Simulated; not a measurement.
An input for the program (SiO2 (Ima2)):

```yaml
crystal:
  lattice:
    - [-5.1085, 3.97895, 2.47825]
    - [5.1085, -3.97895, 2.47825]
    - [5.1085, 3.97895, -2.47825]
  atoms:
    - { symbol: Si, position: [0.8566, 0.60183, 0.45843] }
    - { symbol: Si, position: [0.1434, 0.39817, 0.54157] }
    - { symbol: Si, position: [0.8566, 0.89817, 0.75477] }
    - { symbol: Si, position: [0.1434, 0.10183, 0.24523] }
    - { symbol: O, position: [0.87536, 0.7641, 0.26992] }
    - { symbol: O, position: [0.49418, 0.60544, 0.73008] }
    - { symbol: O, position: [0.87536, 0.10544, 0.61126] }
    - { symbol: O, position: [0.49418, 0.2641, 0.38874] }
    - { symbol: O, position: [0.9661, 0.79157, 0.67453] }
    - { symbol: O, position: [0.11704, 0.29157, 0.32547] }
    - { symbol: O, position: [0.09431, 0.59431, 0.5] }
    - { symbol: O, position: [0.09431, 0.09431, 0.0] }
kpoints:
  mp_grid: { grid: [4, 4, 4] }
hamiltonian:
  xc: r2scan
  pseudopotentials: { kind: paw, source: dft }
scf:
  occupations: { method: fixed }
gw:
  n_empty_bands: 1392
  ecut_chi: 210.0
  qp_bands: [v4, c4]
  qp_kpoints: band_edges
  screening: { model: contour_deformation }
```

```sh
dft run input.yaml --threads 16 --pin off --max-ram 82944MiB --backend cuda --events-out ev --progress --plain --runs-dir out --devices 1 --max-vram 78GiB
```

Question: Estimate wall time and host memory on 1 × NVIDIA GB200 (shared by 2 runs) with 16 threads of Arm Neoverse V2, shared host.

It took 4.4 min; on shared hardware allow 2.2 min to 8.7 min. Peak host memory was 16 GiB. The sizes that set the cost: 15527 plane waves a state, 18 irreducible k points, 1424 bands summed, 1405 plane waves in the screening and 9 SCF cycles.

The screening grows as filled bands × empty bands × pairs of k points, times the square of the screening basis for the matrix.

[Paths, hosts, dates, memory and timing lines, banners, echoed tables and standing remarks are left out of the program output.]

[Logs are printed without paths, hosts, clocks, repeated set-up lines and the standing remarks that a program may print on its own settings, such as how far it seeks lower states.]

[Runs of the session that timed out or met a known fault of the program may be left out.]

[Cells called generated may have been cut or substituted from an entry of the Crystallography Open Database or the Materials Project.]

[Hosts, paths, dates, database ids (printed as entryN), source tags and the programs' standing remarks are cut or masked in the printed files.]
